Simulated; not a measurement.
**Decaying states in the gap of In2S3**

How good a tunnel barrier is In2S3, and along which direction does it leak most?

Main program and level: unnamed code; PBE DFT, plane waves, PAW files, in the first sound run; inputs show where later runs differ.

## 1. The starting structure

It takes space group Cc (No. 9, monoclinic). The conventional cell has a = 6.911 Å, b = 11.957 Å, c = 6.862 Å, α = 90.00°, β = 109.29°, γ = 90.00°. Nearest to In lie 4 S at 2.40 to 2.52 Å. Nearest to In lie 4 S at 2.40 to 2.53 Å. Nearest to S lie 2 In at 2.40 Å. Nearest to S lie 3 In at 2.51 to 2.53 Å. Nearest to S lie 3 In at 2.51 to 2.52 Å. Farther neighbours and most contacts between anions are not listed.

## 2. The bulk crystal and its band edges

The energy window and the wavevectors of the next steps follow from the band edges, so these are searched first, off the mesh as well.

The input, input.yaml:

```yaml
crystal:
  lattice:
    - [3.4555579633, -5.97831375, 0.0]
    - [3.4555579633, 5.97831375, 0.0]
    - [-2.2667921956, 0.0, 6.4772638101]
  atoms:
    - { symbol: In, position: [0.18540614, 0.01894331, 0.0021252] }
    - { symbol: In, position: [0.01894331, 0.18540614, 0.5021252] }
    - { symbol: In, position: [0.33084749, 0.81603599, 0.4985963] }
    - { symbol: In, position: [0.81603599, 0.33084749, 0.9985963] }
    - { symbol: S, position: [0.5491894, 0.38891331, 0.14336918] }
    - { symbol: S, position: [0.85944389, 0.02252874, 0.11558199] }
    - { symbol: S, position: [0.02252874, 0.85944389, 0.61558199] }
    - { symbol: S, position: [0.21393339, 0.70089435, 0.11165032] }
    - { symbol: S, position: [0.38891331, 0.5491894, 0.64336918] }
    - { symbol: S, position: [0.70089435, 0.21393339, 0.61165032] }
kpoints:
  mp_grid: { grid: [4, 4, 4] }
  band_path: { path: [VBM, CBM], npoints: 30 }
scf:
  occupations: { method: fixed }
hamiltonian:
  xc: pbe
output:
  eigenvalues: true
```

Started as:

```bash
$ dft run input.yaml --threads 2 --pin off --max-ram 4096MiB --backend cpu --events-out ev --progress --plain --runs-dir out
```

Numbers of over 12 decimals in the logs are rounded to 6 here.

Log:

```text
Engine: dft, aarch64-unknown-linux-gnu
Pseudopotentials: kind: paw
Pseudopotential: In, paw, valence charge 13, recommended cutoff 420 eV (normal), In.paw
Pseudopotential: S, paw, valence charge 6, recommended cutoff 420 eV (normal), S.paw
Functional definition: PBE
  parameter kappa = 0.804
  parameter beta = 0.066725
  exchange = pbe_x(kappa = kappa, mu = beta*pi^2/3)
  correlation = pbe_c(beta = beta)
Crystal: 10 atoms, lattice volume = 267.620 Å³
Basis set: ecut = 420 eV, 5235 PW (Γ)
Bands: 54, of which v1, the nominal top of the filled ones, is band 44 counted from 1 (43 counted from 0)
Symmetry: 2 space group operations
Space group: Cc (ITA 9), of the structure as read, at distance tolerance 6.4e-5 Å
k-points: 24 of 64 (time reversal used)
Non-local potential: In, projectors of the file, l = 0: 2, l = 1: 2, l = 2: 2, l = 3: 2
Non-local potential: S, projectors of the file, l = 0: 2, l = 1: 2, l = 2: 2
PAW form: soft (Blöchl's): semilocal exchange-correlation on the pseudo side does not see the compensation charge
PAW one-centre angular grid: In, 590 points (default); XC on 64 Gauss nodes
PAW one-centre angular grid: S, 110 points (default); XC on 64 Gauss nodes
Initial density: superposition of atomic densities (neutral atoms: chi_scale 0, normalization atom), corrected by the library's trained network
Initial wavefunctions: pseudopotential atomic-orbital guess
Functional: x = pbe(κ = 0.804, μ = 0.219515), c = pbe(β = 0.066725)
SCF iter   1: F=—  HF=-27809.049630 eV  |F-HF|=—  |Δ(HF+E_count)|=         —  Δρ=7.56e-4  dr2=2.01e-3  ethr=1.77e-3  ⟨swp⟩=5.0  Hψ=4245  notcnv=0  defer=165
preconditioner: auto → Resta (q_TF=auto, 2.267 Å⁻¹)  ε∞=3.6  [insulator: Δε(μ)=1.170 eV  Ē_g=13.096 eV  n_scr=58 (ndim 8)  ℏωp=21.3 eV  f_vac=0.027  ε∞_Penn≈3.6]
SCF iter   2: F=—  HF=-27809.052340 eV  |F-HF|=—  |Δ(HF+E_count)|=   2.71e-3  Δρ=4.00e-4  dr2=4.19e-4  ethr=2.28e-6  ⟨swp⟩=2.2  Hψ=2624  notcnv=0  defer=192
SCF iter   3: F=—  HF=-27809.052730 eV  |F-HF|=—  |Δ(HF+E_count)|=   3.90e-4  Δρ=1.17e-4  dr2=3.34e-5  ethr=4.76e-7  ⟨swp⟩=3.0  Hψ=2257  notcnv=0  defer=192
SCF iter   4: F=—  HF=-27809.052687 eV  |F-HF|=—  |Δ(HF+E_count)|=   4.39e-5  Δρ=4.51e-5  dr2=6.50e-6  ethr=3.79e-8  ⟨swp⟩=3.0  Hψ=2245  notcnv=0  defer=139
SCF iter   5: F=—  HF=-27809.052697 eV  |F-HF|=—  |Δ(HF+E_count)|=   1.05e-5  Δρ=9.76e-6  dr2=3.81e-7  ethr=7.38e-9  ⟨swp⟩=2.0  Hψ=1765  notcnv=0  defer=143
SCF iter   6: F=-27809.052697 eV  HF=-27809.052697 eV  |F-HF|=3.92e-8  |Δ(HF+E_count)|=   4.56e-7  Δρ=3.47e-6  dr2=5.33e-8  ethr=1.14e-10  ⟨swp⟩=12.0  Hψ=5784  notcnv=0
SCF 1 converged in 6 iterations: F = -27809.052697 eV  dr2 = 5.33e-8
  greatest PAW one-centre occupation: 0.983 electrons in one spin orbital (limit 2), on the In atom at site 3 (counted from 0), in its partial waves of l = 2
NSCF: frozen V_eff on 68 k-points
NSCF: frozen V_eff on 68 k-points
[...]
SCF converged after 6 iterations
Free energy (F): -27809.052697 eV
Harris-Foulkes:  -27809.052697 eV  (|F-HF|=3.92e-8)
Internal energy: -27809.052697 eV  (E = F + TS)
E sigma→0 (E₀):  -27809.052697 eV
Fermi energy:    4.984116 eV
--- Per-component energies (eV) ---
  E_band       = -357.034496
  E_kinetic    = 1610.276323
  E_local      = -6793.108277  (includes V_loc(G=0)·N_el)
  E_nonlocal   = 1645.604852
  E_hartree    = 2675.763342
  E_xc         = -1439.056661
  E_vxc        = -915.695798  (∫ρ·V_xc dr)
  E_paw        = -20229.828199  (= ΣΔE_a)
  E_vpaw       = -1255.646069  (= ΣTr[D̂ρ^β])
  E_aug_tail   = 0.000115  (compensation charges beyond the density's cutoff)
  E_ewald      = -5278.704192
  E_smearing   = -0.000000  (= −TS)
  E_closure    = -0.000000  (closes the sum)
  Σ components = -27809.052697   (vs F -27809.052697, Δ=0.00e0)
--- Band table (eV; the first three rows and the last of 24) ---
  k-point 0: bands = [... 40 lower, 4.1020, 4.4506, 4.7788, 4.9841, 6.1655, 7.3969, 8.1986, 8.4986, ... 6 higher]
  k-point 1: bands = [... 40 lower, 4.0586, 4.2523, 4.6742, 4.7448, 6.8417, 7.4602, 8.2789, 8.4484, ... 6 higher]
  k-point 2: bands = [... 40 lower, 4.0891, 4.0891, 4.6669, 4.6669, 7.4258, 7.4258, 8.3177, 8.3177, ... 6 higher]
  k-point 23: bands = [... 40 lower, 3.5808, 3.5808, 4.4683, 4.4683, 8.0478, 8.0478, 8.2110, 8.2110, ... 6 higher]
```

Wall time 6.5 min (2 threads of Arm Neoverse N1, shared host); peak memory 0.77 GiB.

Numbers from this step:

```yaml
free_energy: -27809.0527 eV
fermi_energy: 4.984 eV
gap_on_the_k_mesh: 1.181 eV
gap_on_path: 1.181 eV, by band count; negative where bands overlap
direct_gap_on_path: 1.181 eV
edge_places_on_path: 0, 0 1/A along the path
```

Levels at VBM (eV): -5.67, -5.64, -5.60, -3.69, -3.45, -3.37, -3.32, -2.74, -2.51, -2.21, -2.13, -1.87, -1.34, -0.92, -0.88, -0.53, -0.21, 0.00, 1.18, 2.41, 3.21, 3.51, 4.70, 4.74, 4.79, 4.97, 5.63, 5.67.

The searched edges give 1.18 eV, as on the mesh.

## 3. Complex bands, plane (010)

This step: PBE DFT, plane waves, PAW files; complex bands by layer matching along the plane's normal.

The same crystal is laid in a cell whose first two vectors span the (010) plane (indices of the standard conventional cell, whose axes can be ordered otherwise than in the bulk input). At fixed energy and wavevector in the plane the solver finds all kz, real and complex. A few wavevectors are listed, (0, 0) and (0.5, 0) in units of the plane's reciprocal vectors; the slowest state needn't be among them.

The input, input.yaml:

```yaml
crystal:
  lattice:
    - [6.8624553422, 0.0, 0.0]
    - [-2.2828656602, 6.5231930623, 0.0]
    - [-1.1414328301, 3.2615965312, 5.97831375]
  atoms:
    - { symbol: In, position: [0.0021252, 0.18540614, 0.83353717] }
    - { symbol: In, position: [0.5021252, 0.01894331, 0.16646283] }
    - { symbol: In, position: [0.4985963, 0.33084749, 0.4851885] }
    - { symbol: In, position: [0.9985963, 0.81603599, 0.5148115] }
    - { symbol: S, position: [0.14336918, 0.5491894, 0.83972391] }
    - { symbol: S, position: [0.11558199, 0.85944389, 0.16308485] }
    - { symbol: S, position: [0.61558199, 0.02252874, 0.83691515] }
    - { symbol: S, position: [0.11165032, 0.21393339, 0.48696096] }
    - { symbol: S, position: [0.64336918, 0.38891331, 0.16027609] }
    - { symbol: S, position: [0.61165032, 0.70089435, 0.51303904] }
kpoints:
  mp_grid: { grid: [4, 4, 4] }
scf:
  occupations: { method: fixed }
hamiltonian:
  xc: pbe
output:
  eigenvalues: true
  transmission:
    leads: [[0, 0]]
    kpoints: [[0.0, 0.0], [0.5, 0.0]]
    e_range: [-1.0, 2.18]
    de: 0.05
```

Log:

```text
[...]
Crystal: 10 atoms, lattice volume = 267.620 Å³
Basis set: ecut = 420 eV, 5235 PW (Γ)
Bands: 54, of which v1, the nominal top of the filled ones, is band 44 counted from 1 (43 counted from 0)
Symmetry: 2 space group operations
[...]
k-points: 24 of 64 (time reversal used)
[...]
SCF iter   1: F=—  HF=-27809.049630 eV  |F-HF|=—  |Δ(HF+E_count)|=         —  Δρ=7.56e-4  dr2=2.01e-3  ethr=1.77e-3  ⟨swp⟩=5.0  Hψ=4246  notcnv=0  defer=163
[...]
SCF iter   6: F=-27809.052691 eV  HF=-27809.052691 eV  |F-HF|=3.98e-8  |Δ(HF+E_count)|=   4.62e-7  Δρ=3.51e-6  dr2=5.42e-8  ethr=1.14e-10  ⟨swp⟩=11.9  Hψ=5887  notcnv=0
SCF 1 converged in 6 iterations: F = -27809.052691 eV  dr2 = 5.42e-8
[...]
transmission: 8 of 16 steps passed
transmission: 16 of 16 steps passed
SCF converged after 6 iterations
Free energy (F): -27809.052691 eV
[...]
Internal energy: -27809.052691 eV  (E = F + TS)
E sigma→0 (E₀):  -27809.052691 eV
Fermi energy:    4.984120 eV
[...]
--- Band table (eV; the first three rows and the last of 24) ---
  k-point 0: bands = [... 40 lower, 4.1020, 4.4506, 4.7788, 4.9841, 6.1655, 7.3969, 8.1986, 8.4986, ... 6 higher]
  k-point 1: bands = [... 40 lower, 3.7238, 4.2964, 4.4856, 4.9145, 6.8277, 7.8545, 7.9175, 8.2142, ... 6 higher]
  k-point 2: bands = [... 40 lower, 3.9679, 4.0197, 4.5319, 4.8919, 7.1855, 7.4635, 8.0022, 8.1158, ... 6 higher]
  k-point 23: bands = [... 40 lower, 3.9519, 3.9660, 4.5563, 4.6767, 7.2948, 7.6615, 7.8894, 8.1487, ... 6 higher]
--- Transmission ---
  basis      : 395 plane waves across, 8 finite elements along
  points     : 2, as listed
  energies   : 64 from -1.000000 to 2.150000 eV about the Fermi level, 0.050000 eV apart; the leads are filled to 0.590683 eV, and channels, transmission and decay are at 0.600000 eV
  crystal 0  : S6In4, at the sites [0, 0], period 5.9783 Å: whole cells are its period
    offset         : up to 0.0000 Å between an atom of the period and one for which it stands
    channels       : 0.000000e0 a spin
    conductance    : none, the energies end too early or step too widely for 300 K: set another output.transmission.e_range or a lower de, or, where they end at an eighth of basis.ecutwfc, a higher one
    slowest decay  : 0.1360 /Å at (0.0000, 0.0000)
```

The job ended after 8.6 min (2 threads; peak memory 1.9 GiB).

This step gave:

* level to which the leads are filled: 0.5907 eV from the Fermi level
* decay constant at the filling level, zone centre: 0.1361 Å⁻¹
* decay constant at the filling level, slowest listed point: 0.136 Å⁻¹

K parallel (0, 0); values up to 1.5 1/Å, a degenerate pair printed once or twice; energies at which all values exceed this have no row. The Im kz of the slowest decaying states by energy, zero at the highest filled level on the SCF mesh:

```tsv
energy (eV)	decay 1 (Å⁻¹)	decay 2 (Å⁻¹)	decay 3 (Å⁻¹)	decay 4 (Å⁻¹)
-1.000	0.0171	0.241	0.279	0.298
-0.800	0.130	0.147	0.262	0.276
-0.600	0.177	0.188	0.307	0.337
-0.400	0.121	0.200	0.312	0.344
-0.200	0.0190	0.196	0.233	0.281
0.000	0.0066	0.0990	0.224	0.275
0.200	0.128	0.216	0.239	0.297
0.400	0.138	0.239	0.247	0.301
0.600	0.136	0.248	0.251	0.301
0.800	0.123	0.251	0.251	0.299
1.000	0.0938	0.248	0.250	0.294
1.200	0.241	0.245	0.288	0.659
1.400	0.230	0.237	0.280	0.671
1.600	0.214	0.224	0.270	0.662
1.800	0.192	0.205	0.258	0.649
2.000	0.157	0.177	0.243	0.631
```

K parallel (0, 0). Re kz of states that move upwards against energy, zero at the highest filled level on the SCF mesh:

```tsv
energy (eV)	channel 1 (Å⁻¹)	channel 2 (Å⁻¹)	channel 3 (Å⁻¹)
-1.00	-0.158	-0.0905	-
-0.85	-0.412	-	-
-0.70	-0.275	-	-
-0.55	-0.0939	-	-
-0.40	-0.141	-	-
-0.25	-0.0566	-	-
-0.10	-	-	-
0.00	-	-	-
0.05	-	-	-
0.20	-	-	-
0.35	-	-	-
0.50	-	-	-
0.65	-	-	-
0.80	-	-	-
0.95	-	-	-
1.10	-	-	-
1.25	0.0648	-	-
1.40	0.123	-	-
1.55	0.171	-	-
1.70	0.217	-	-
1.85	0.265	-	-
2.00	0.320	-	-
2.15	0.398	-	-
```

K parallel (0.5, 0); values up to 1.5 1/Å, a degenerate pair printed once or twice; energies at which all values exceed this have no row. The Im kz of the slowest decaying states by energy, zero at the highest filled level on the SCF mesh:

```tsv
energy (eV)	decay 1 (Å⁻¹)	decay 2 (Å⁻¹)	decay 3 (Å⁻¹)	decay 4 (Å⁻¹)
-1.00	0.254	0.278	0.433	0.442
-0.85	0.0882	0.280	0.376	0.408
-0.75	0.152	0.309	0.435	0.980
-0.60	0.214	0.255	0.467	0.944
-0.50	0.258	0.280	0.484	0.917
-0.35	0.296	0.356	0.506	0.869
-0.25	0.128	0.303	0.434	0.517
-0.10	0.190	0.310	0.310	0.532
0.00	0.210	0.314	0.539	0.664
0.15	0.228	0.318	0.544	0.678
0.25	0.237	0.321	0.547	0.685
0.40	0.247	0.323	0.549	0.692
0.50	0.251	0.323	0.549	0.696
0.65	0.256	0.256	0.324	0.549
0.75	0.258	0.323	0.547	0.700
0.90	0.259	0.322	0.545	0.701
1.00	0.258	0.321	0.542	0.701
1.15	0.256	0.318	0.537	0.699
1.25	0.253	0.316	0.533	0.697
1.40	0.247	0.312	0.526	0.694
1.50	0.241	0.308	0.520	0.691
1.65	0.231	0.302	0.511	0.686
1.75	0.222	0.298	0.504	0.682
1.90	0.205	0.290	0.492	0.676
2.00	0.191	0.285	0.483	0.671
2.15	0.163	0.163	0.275	0.468
```

At the listed wavevectors the last open channel is at -0.05 eV and the next at +1.20 eV on the grid. At +0.60 eV, the grid energy nearest the filling level (the middle of the gap on the SCF mesh), the slowest state at the listed wavevectors decays with κ = 0.136 Å⁻¹, its amplitude falling by e over 7.4 Å. Through 1 nm of this crystal that state's transmission falls by exp(−2 × 0.136 Å⁻¹ × 10 Å) = 0.066.

## 4. Decay over the two-dimensional zone

The listed points could miss the slowest state, so one energy near mid-gap is solved on a mesh of 8×8.

Edit input.yaml of step 3 so:

```diff
@@ -24,6 +24,2 @@
   eigenvalues: true
-  transmission:
-    leads: [[0, 0]]
-    kpoints: [[0.0, 0.0], [0.5, 0.0]]
-    e_range: [-1.0, 2.18]
-    de: 0.05
+  transmission: { leads: [[0, 0]], kmesh: [8, 8], e_range: [0.59, 0.6], de: 0.05 }
```

Log:

```text
[...]
Crystal: 10 atoms, lattice volume = 267.620 Å³
Basis set: ecut = 420 eV, 5235 PW (Γ)
Bands: 54, of which v1, the nominal top of the filled ones, is band 44 counted from 1 (43 counted from 0)
Symmetry: 2 space group operations
[...]
k-points: 24 of 64 (time reversal used)
[...]
SCF iter   1: F=—  HF=-27809.049630 eV  |F-HF|=—  |Δ(HF+E_count)|=         —  Δρ=7.56e-4  dr2=2.01e-3  ethr=1.77e-3  ⟨swp⟩=5.0  Hψ=4246  notcnv=0  defer=163
[...]
SCF iter   6: F=-27809.052691 eV  HF=-27809.052691 eV  |F-HF|=3.98e-8  |Δ(HF+E_count)|=   4.62e-7  Δρ=3.51e-6  dr2=5.42e-8  ethr=1.14e-10  ⟨swp⟩=11.9  Hψ=5887  notcnv=0
SCF 1 converged in 6 iterations: F = -27809.052691 eV  dr2 = 5.42e-8
[...]
transmission: 32 of 272 steps passed
transmission: 64 of 272 steps passed
[...]
transmission: 272 of 272 steps passed
SCF converged after 6 iterations
Free energy (F): -27809.052691 eV
[...]
Internal energy: -27809.052691 eV  (E = F + TS)
E sigma→0 (E₀):  -27809.052691 eV
Fermi energy:    4.984120 eV
[...]
--- Band table (eV; the first three rows and the last of 24) ---
  k-point 0: bands = [... 40 lower, 4.1020, 4.4506, 4.7788, 4.9841, 6.1655, 7.3969, 8.1986, 8.4986, ... 6 higher]
  k-point 1: bands = [... 40 lower, 3.7238, 4.2964, 4.4856, 4.9145, 6.8277, 7.8545, 7.9175, 8.2142, ... 6 higher]
  k-point 2: bands = [... 40 lower, 3.9679, 4.0197, 4.5319, 4.8919, 7.1855, 7.4635, 8.0022, 8.1158, ... 6 higher]
  k-point 23: bands = [... 40 lower, 3.9519, 3.9660, 4.5563, 4.6767, 7.2948, 7.6615, 7.8894, 8.1487, ... 6 higher]
--- Transmission ---
  basis      : 395 plane waves across, 8 finite elements along
  points     : 34, standing for a mesh of 8 x 8
  energies   : 1 from 0.590000 to 0.590000 eV about the Fermi level; the leads are filled to 0.590683 eV, and channels, transmission and decay are at 0.590000 eV
  crystal 0  : S6In4, at the sites [0, 0], period 5.9783 Å: whole cells are its period
[...]
channels       : 0.000000e0 a spin
    conductance    : none, crystal 0 has no channel at the energies, or these end too early or step too widely for 300 K: set another output.transmission.e_range or a lower de, or, where they end at an eighth of basis.ecutwfc, a higher one
    slowest decay  : 0.1364 /Å at (0.0000, 0.0000)
```

Wall time 14 min (2 threads); peak memory 1.9 GiB; 19 min of CPU time.

Numbers from this step:

```
least decay constant on the mesh : 0.1364 Å⁻¹
```

Slowest decay constant (1/Å; 0 where a channel is open) over k1 and k2. At 0.5900 eV from the Fermi level.

Values, 8 rows by 8 columns:
```
0.295 0.305 0.286 0.260 0.242 0.241 0.264 0.283
0.276 0.285 0.294 0.265 0.216 0.222 0.246 0.264
0.255 0.262 0.271 0.226 0.169 0.194 0.227 0.245
0.254 0.252 0.231 0.180 0.136 0.180 0.231 0.252
0.255 0.245 0.227 0.194 0.169 0.226 0.271 0.262
0.276 0.264 0.246 0.222 0.216 0.265 0.294 0.285
0.295 0.283 0.264 0.241 0.242 0.260 0.286 0.305
0.307 0.296 0.277 0.253 0.251 0.253 0.277 0.296
```
Columns: k1 (b1) from -0.5 to 0.375; rows upwards: k2 (b2) from -0.5 to 0.375.

The least value on the mesh is 0.136 Å⁻¹ at +0.59 eV. At that energy the listed points give about 0.136 Å⁻¹ by interpolation, so the mesh holds no clearly slower state.

[end of part 1 of 2]

[Logs are printed without paths, hosts, clocks, repeated set-up lines and the standing remarks that a program may print on its own settings, such as how far it seeks lower states.]

[Hosts, paths, dates, database ids (printed as entryN), source tags and the programs' standing remarks are cut or masked in the printed files.]
